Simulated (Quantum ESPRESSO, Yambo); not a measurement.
Related calculations, starting from SiC (F-43m).

```xyz
2
Lattice="0.0000 2.1790 2.1790 2.1790 0.0000 2.1790 2.1790 2.1790 0.0000" Properties=species:S:1:pos:R:3 pbc="T T T"
Si    0.0000    0.0000    0.0000
C     1.0895    1.0895    1.0895
```

The cell and positions come from the Crystallography Open Database and are kept as given unless a step says otherwise.

G0W0 on PBE (4×4×4 mesh, Godby-Needs plasmon pole) with the screening cutoff raised and the other setting held. Program: Yambo 5.3.0.

| run | 1000 × cutoff^(−3/2) (eV^(−3/2)) | G0W0 gap (eV) |
| --- | --- | --- |
| 65 bands, screening to 442.2 eV | 0.1075 | 2.034 |
| 65 bands, screening to 353.7 eV | 0.1503 | 2.032 |
| 65 bands, screening to 142.9 eV | 0.5854 | 1.993 |
| 65 bands, screening to 88.4 eV | 1.203 | 1.901 |

Question: Fit the values against 1000 × cutoff^(−3/2) by a straight line and predict the withheld run, 65 bands, screening to 285.7 eV (1000 × cutoff^(−3/2) = 0.2071). How good is the prediction?

Least squares: the means are x = 0.5116 and y = 1.990 eV; Σ(x − x̄)(y − ȳ) = -0.09416 and Σ(x − x̄)² = 0.7775, so the slope is -0.1211.

G0W0: 2.052 −0.1211 x eV, with an r.m.s. residual of 0.007 eV. It predicts 2.027 eV; the run gave 2.031 eV, a miss of +0.004 eV, 3 % of the range of the series. The prediction is good.

With all rows in place the slope between neighbours lies between -0.1478 and -0.02647, so the series is no line and its intercept is not to be trusted; the two rows nearest to it give 2.038 eV.

Bands and cutoff are coupled, so one setting never gives the basis limit.

Limits: not at the basis limit; coarse k mesh.

Measured cost of runs, whether or not they are used above (PBE, SiC, 2 atoms, cutoff 74 Ry), all on 4 MPI ranks of Arm Neoverse V1, shared host:

| program | run | k-mesh | bands | wall time |
| --- | --- | --- | --- | --- |
| Quantum ESPRESSO's pw.x | SCF | 8×8×8 | – | 2.2 s |
| Quantum ESPRESSO's pw.x | states at fixed density | 4×4×4 | 248 | 9.5 s |

Each time is that of one step. Some steps read the files of earlier runs, which need not all be listed here.

[Paths, hosts, dates, memory and timing lines, banners, echoed tables and standing remarks are left out of the program output.]

[Logs are printed without paths, hosts, clocks, repeated set-up lines and the standing remarks that a program may print on its own settings, such as how far it seeks lower states.]

[Runs of the session that timed out or met a known fault of the program may be left out.]

[Hosts, paths, dates, database ids (printed as entryN), source tags and the programs' standing remarks are cut or masked in the printed files.]

[This study's Quantum ESPRESSO runs used version 7.5.]
